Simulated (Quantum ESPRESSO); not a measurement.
# Calculated records

```
MoP (P-6m2): coupling and resistivity with EPW
1.0
     3.18748    0.00000    0.00000
    -1.59374    2.76044    0.00000
     0.00000    0.00000    3.16127
Mo P
1 1
Direct
  0.00000 0.00000 0.00000
  0.33333 0.66667 0.50000
# method: DFT LDA, scalar-relativistic, plane waves, PseudoDojo 0.4.1 norm-conserving pseudopotentials
# program: Quantum ESPRESSO 7.5
# settings of one run: cutoff 1088.5 eV, cold occupations, smearing width 0.2721 eV, n Wannier 10, projections Mo: s;d, P: s;p, frozen window top 2.5 eV over the Fermi level, coarse k mesh 8×8×6, 4×4×3 q-mesh, 8×8×9 k-mesh, fine q mesh 10×10×8, fine mesh 20×20×16, delta width 0 eV; 0 is adaptive, window 0.32 eV, temperatures (150, 200, 273, 300, 400, 500) K
# cost: 12 runs, 64 min in all on 8 MPI ranks of Arm Neoverse V2, shared host (the runs of this entry)
# notes: On the finest meshes run, MoP (P-6m2) has λ = 0.26 and an unconverged phonon-limited resistivity of 12.2 μΩ cm at 300 K. The resistivity rests on one fine mesh, a coarse one, and its convergence is untested: it is no result for this metal. N(E_F) runs from 0.34 to 0.42 states/eV a spin over these sums; λ is quoted for fine k 32×32×28, q 16×16×14, width 0.1 eV, and it is not converged. Between 150 and 500 K the resistivity rises by a factor of 2.45, against 3.33 for a straight line through the origin; phonon scattering should fall faster than that line on cooling, so the temperature dependence is not converged. The q mesh of ph.x (4×4×3), the k mesh and smearing of the ground state (8×8×9) and EPW’s coarse k mesh (8×8×6) were not varied. Only scattering by harmonic phonons counts; impurities, grain boundaries and thermal expansion are left out, and μ* is typed.
# Wannier functions, band error: 10 functions; 8 meV r.m.s.
# coupling constant λ, fine k 32×32×28, q 16×16×14, width 0.1 eV, window 0.41 eV: 0.264
# ħω_log: 29.7 meV
# Tc at μ* = 0.13, Allen–Dynes: 0.0025 K
# resistivity at 300 K, 20×20×16: 12.2 μΩ cm, unsound
```

[The logs of pw.x and epw.x are selected lines.]

[Logs are printed without paths, hosts, clocks, repeated set-up lines and the standing remarks that a program may print on its own settings, such as how far it seeks lower states.]

[Hosts, paths, dates, database ids (printed as entryN), source tags and the programs' standing remarks are cut or masked in the printed files.]
